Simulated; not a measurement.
# BP: what the settings do to the optical spectrum

Aim: to see which settings the spectrum of BP depends on, and what each costs.

Calculated with an electronic-structure code; DFT, PBE, plane-wave PAW, default files, scalar-relativistic, independent-particle optical response without local fields.

## Step 1: The starting structure

It takes space group F-43m (No. 216, cubic). The conventional cell has a = 4.538 Å, b = 4.538 Å, c = 4.538 Å, α = 90.00°, β = 90.00°, γ = 90.00°. Nearest to P lie 4 B at 1.97 Å. Nearest to B lie 4 P at 1.97 Å. Farther neighbours are not listed.

## Step 2: Spectrum

The spectrum is a sum over vertical transitions between filled and empty bands at the fixed density, so many empty bands are needed.

input.yaml

```yaml
crystal:
  lattice:
    - [0.0, 2.269, 2.269]
    - [2.269, 0.0, 2.269]
    - [2.269, 2.269, 0.0]
  atoms:
    - { symbol: P, position: [0.75, 0.75, 0.75] }
    - { symbol: B, position: [0.0, 0.0, 0.0] }
kpoints:
  mp_grid: { grid: [8, 8, 8] }
scf:
  occupations: { method: fixed }
hamiltonian:
  xc: pbe
  pseudopotentials: { kind: paw }
output:
  optics:
    e_range: [0, 22]
    de: 0.05
    sigma: 0.15
    nscf_kmesh: { grid: [14, 14, 14] }
    bands: { spectra_wanted_up_to: 22 }
```

Run with:

```
$ dft run input.yaml --threads 4 --pin off --max-ram 8192MiB --backend cpu --events-out ev --progress --plain --runs-dir out
```

Numbers of over 12 decimals in the logs are rounded to 6 here.

The log of the run:

```text
[...]
Crystal: 2 atoms, lattice volume = 23.363 Å³
Basis set: ecut = 420 eV, 459 PW (Γ)
Bands: 8, of which v1, the nominal top of the filled ones, is band 4 counted from 1 (3 counted from 0)
[...]
Space group: F-43m (ITA 216), of the structure as read, at distance tolerance 2.9e-5 Å
k-points: 29 of 512 (time reversal used)
[...]
preconditioner: auto → none  [insulator: Δε(μ)=1.270 eV  Ē_g=12.805 eV  n_scr=0 (ndim 8)  ℏωp=21.7 eV  f_vac=0.000  ε∞_Penn≈3.9]
[...]
SCF 1 converged in 8 iterations: F = -912.444574 eV  dr2 = 2.06e-12
[...]
SCF converged after 8 iterations
Free energy (F): -912.444574 eV
[...]
Fermi energy:    9.265197 eV
[...]
(head of the table of spectra)
# eps_inf(xx yy zz) = 9.494755 9.494755 9.494755
# eps_inf_bands = all
# eps_inf_summed_bands(xx yy zz) = 9.481806 9.481806 9.481806
# eps_inf_completed(xx yy zz) = 9.494755 9.494755 9.494755
# k_sum = mesh_cells
# eps2_relative_error = 0.0008
# eps_inf_relative_error = 0.0037
# f_sum_n_eff(xx yy zz) = 7.047498 7.047498 7.047498 of n_electrons = 8.000000
# f_sum_n_eff_momentum_only(xx yy zz) = 8.470724 8.470724 8.470724
# n_bands = 19
# n_bands_set_by = photon_energy
# valid_up_to_ev = 31.297523
# evaluated_top_ev = 52.800000
# all_electron_strengths = true
# band_completion = completed
# lanczos_steps = 7
# wanted_up_to_ev = 22.000000
# change_inside_cells = 0.0006 (estimated)
```

Elapsed: 3.2 s, on 4 threads of Intel Xeon Platinum 8488C (Sapphire Rapids), shared host; peak memory 0.53 GiB.

Read-outs, printed or worked out from the files:

```
electronic dielectric constant ε∞, mean over x, y and z (by symmetry where fewer were run)                                                          : 9.495
absorption onset, first axis (α over 10⁴ cm⁻¹, or the direct gap if that lies higher)                                                               : 3.404 eV
main peak of Im epsilon, first axis                                                                                                                 : 5.835 eV
photocurrent from vertical transitions in a film 500 nm thick on a perfect mirror (two passes), AM1.5G, no front reflection, all carriers collected : 0.5941 mA/cm²
least direct gap on the mesh                                                                                                                        : 3.404 eV
bands summed                                                                                                                                        : 19
spectra valid up to                                                                                                                                 : 31.30 eV
program's estimate of the k-sum error in Im epsilon                                                                                                 : 0.08 %
electrons in the f-sum                                                                                                                              : 7.047
```

The Im ε, any direction has structure finer than the step of the table below, so its rows give means over 1 eV, whole bins alone (the curve runs from 0 to 22 eV). Peaks (eV: height): 5.8: 46.5.

The Im ε, any direction by photon energy; means over each step:

photon energy (eV), Im ε, any direction and a bar:
```
        2        0.0 
        3        0.2 
        4        4.9 #####
        5       12.0 ###########
        6       31.5 ##############################
        7       13.0 ############
        8        7.5 #######
        9        4.8 #####
       10        3.0 ###
       11        2.3 ##
       12        1.7 ##
       13        1.2 #
       14        1.0 #
       15        0.7 #
       16        0.6 #
       17        0.4 
       18        0.4 
       19        0.3 
       20        0.3 
       21        0.2
```

## Step 3: Sum at the mesh points, 13×13×13

Without k·p interpolation the sum runs over the mesh points alone, as most programs do it; it is cheaper and noisier.

input.yaml, as its differences from that of step 2:

```diff
@@ -20,3 +20,4 @@
     sigma: 0.15
-    nscf_kmesh: { grid: [14, 14, 14] }
+    nscf_kmesh: { grid: [13, 13, 13] }
+    kdotp_interpolation: "off"
     bands: { spectra_wanted_up_to: 22 }
```

The log of the run:

```text
[...]
Crystal: 2 atoms, lattice volume = 23.363 Å³
Basis set: ecut = 420 eV, 459 PW (Γ)
Bands: 8, of which v1, the nominal top of the filled ones, is band 4 counted from 1 (3 counted from 0)
[...]
k-points: 29 of 512 (time reversal used)
[...]
SCF 1 converged in 8 iterations: F = -912.444574 eV  dr2 = 2.06e-12
[...]
SCF converged after 8 iterations
Free energy (F): -912.444574 eV
[...]
Fermi energy:    9.265197 eV
[...]
(head of the table of spectra)
# eps_inf(xx yy zz) = 9.506226 9.506226 9.506226
# eps_inf_bands = all
# eps_inf_summed_bands(xx yy zz) = 9.493193 9.493193 9.493193
# eps_inf_completed(xx yy zz) = 9.506226 9.506226 9.506226
# k_sum = mesh_points (output.optics.kdotp_interpolation: off)
# eps_inf_relative_error = 0.0040
# f_sum_n_eff(xx yy zz) = 7.049230 7.049230 7.049230 of n_electrons = 8.000000
# f_sum_n_eff_momentum_only(xx yy zz) = 8.472272 8.472272 8.472272
# n_bands = 19
# n_bands_set_by = photon_energy
# valid_up_to_ev = 31.883250
# evaluated_top_ev = 52.800000
# all_electron_strengths = true
# band_completion = completed
# lanczos_steps = 8
# wanted_up_to_ev = 22.000000
```

Run time: 1.6 s. Hardware: 4 threads; peak memory 0.35 GiB; 5.1 s of CPU time.

Numbers from this step:

```
electronic dielectric constant ε∞, mean over x, y and z (by symmetry where fewer were run) : 9.506
spectra valid up to                                                                        : 31.88 eV
electrons in the f-sum                                                                     : 7.049
```

The sum runs over mesh points 0.18 Å⁻¹ apart with no interpolation, so peaks are partly noise of the mesh and static values carry its error.

The Im ε has structure finer than the step of the table below, so its rows give means over 1 eV, whole bins alone (the curve runs from 0 to 22 eV). Peaks (eV: height): base run 5.8: 46.5; sum at the mesh points, 13×13×13 5.8: 45.1, 6.6: 34.5.

The runs together. The Im ε by photon energy; means over each step:

```tsv
photon energy (eV)	base run	sum at the mesh points, 13×13×13
2	0	0
3	0.216	0.211
4	4.86	4.55
5	12.0	13.2
6	31.5	28.0
7	13.0	17.3
8	7.53	4.82
9	4.76	6.20
10	3.01	2.87
11	2.29	1.92
12	1.71	2.05
13	1.24	1.09
14	0.961	0.987
15	0.739	0.720
16	0.578	0.562
17	0.430	0.479
18	0.355	0.325
19	0.301	0.317
20	0.266	0.250
21	0.195	0.221
```

ε∞ hardly moves (9.495 to 9.506) and the least direct gap stays at 3.40 eV, in 51 % of the base run's time.

## Step 4: Norm-conserving files

Against step 2, at the same geometry, the potentials and the cutoff change.

Another family of potentials for the same physics.

This step: DFT, PBE, plane waves, norm-conserving files, scalar-relativistic, independent-particle optical response without local fields.

input.yaml, the sections that differ from step 3:

```yaml
hamiltonian:
  xc: pbe
  pseudopotentials: { kind: nc }
output:
  optics:
    e_range: [0, 22]
    de: 0.05
    sigma: 0.15
    nscf_kmesh: { grid: [14, 14, 14] }
    bands: { spectra_wanted_up_to: 22 }
# crystal, kpoints, scf: as in step 3
```

The cutoff isn't typed and follows the default for these files.

The log of the run:

```text
[...]
Crystal: 2 atoms, lattice volume = 23.363 Å³
Basis set: ecut = 1116 eV, 1989 PW (Γ)
Bands: 8, of which v1, the nominal top of the filled ones, is band 4 counted from 1 (3 counted from 0)
[...]
k-points: 29 of 512 (time reversal used)
[...]
SCF 1 converged in 7 iterations: F = -270.320052 eV  dr2 = 1.15e-8
[...]
SCF converged after 7 iterations
Free energy (F): -270.320052 eV
[...]
Fermi energy:    9.245682 eV
[...]
(head of the table of spectra)
# eps_inf(xx yy zz) = 9.483493 9.483493 9.483493
# eps_inf_bands = all
# eps_inf_summed_bands(xx yy zz) = 9.473181 9.473181 9.473181
# eps_inf_completed(xx yy zz) = 9.483493 9.483493 9.483493
# k_sum = mesh_cells
# eps2_relative_error = 0.0008
# eps_inf_relative_error = 0.0037
# f_sum_n_eff(xx yy zz) = 7.023239 7.023239 7.023239 of n_electrons = 8.000000
# f_sum_n_eff_momentum_only(xx yy zz) = 8.374580 8.374580 8.374580
# n_bands = 19
# n_bands_set_by = photon_energy
# valid_up_to_ev = 31.304877
# evaluated_top_ev = 52.850000
# band_completion = completed
# lanczos_steps = 12
# wanted_up_to_ev = 22.000000
# change_inside_cells = 0.0005 (estimated)
```

The job ended after 5.2 s (4 threads; peak memory 0.56 GiB).

Numbers from this step:

| Item | Value |
| --- | --- |
| electronic dielectric constant ε∞, mean over x, y and z (by symmetry where fewer were run) | 9.483 |
| main peak of Im epsilon, first axis | 5.836 eV |
| spectra valid up to | 31.30 eV |
| electrons in the f-sum | 7.023 |

The Im ε has structure finer than the step of the table below, so its rows give means over 1 eV, whole bins alone (the curve runs from 0 to 22 eV). Peaks (eV: height): base run 5.8: 46.5; norm-conserving files 5.8: 46.5.

The runs together. Im ε against photon energy; means over each step:

```tsv
photon energy (eV)	base run	norm-conserving files
2	0	0
3	0.216	0.216
4	4.86	4.86
5	12.0	12.0
6	31.5	31.5
7	13.0	13.0
8	7.53	7.52
9	4.76	4.75
10	3.01	3.01
11	2.29	2.29
12	1.71	1.71
13	1.24	1.24
14	0.961	0.963
15	0.739	0.742
16	0.578	0.582
17	0.430	0.432
18	0.355	0.358
19	0.301	0.304
20	0.266	0.269
21	0.195	0.195
```

ε∞ hardly moves (9.495 to 9.483), the least direct gap stays at 3.40 eV, the onset stays at 3.40 eV and the main peak stays at 5.84 eV, at 1.6 times the base run's time.

## Step 5: The ladder

Times are for 4 threads of Intel Xeon Platinum 8488C (Sapphire Rapids), shared host. The runs compared:

```tsv
no.	run	electronic dielectric constant ε∞, mean over x, y and z (by symmetry where fewer were run)	least direct gap on the mesh (eV)	time	memory (GiB)
1	spectrum	9.495	3.404	3.2 s	0.53
2	sum at the mesh points, 13×13×13 (k not converged)	9.506	3.404	1.6 s	0.35
3	norm-conserving files	9.483	3.404	5.2 s	0.56
```

## Step 6: Results

- electronic dielectric constant ε∞, mean over x, y and z (by symmetry where fewer were run) (independent particles): 9.49
- absorption onset, first axis (α over 10⁴ cm⁻¹, or the direct gap if that lies higher): 3.40 eV
- main peak of Im epsilon, first axis: 5.84 eV
- photocurrent from vertical transitions in a film 500 nm thick on a perfect mirror (two passes), AM1.5G, no front reflection, all carriers collected: 0.594 mA/cm²

ε∞ changes by under 1 % in “sum at the mesh points, 13×13×13” and “norm-conserving files”. Lines 0.15 eV wide carry a tail of absorption under the direct gap, past the threshold already at 3.29 eV. Excitons and phonon-assisted transitions are missing, and so are local fields; PBE gaps are as a rule too small, which pulls the onset down and ε∞ up. In the base run ε includes the program's bounded estimate of what the bands above those summed add.

[Logs are printed without paths, hosts, clocks, repeated set-up lines and the standing remarks that a program may print on its own settings, such as how far it seeks lower states.]

[Hosts, paths, dates, database ids (printed as entryN), source tags and the programs' standing remarks are cut or masked in the printed files.]
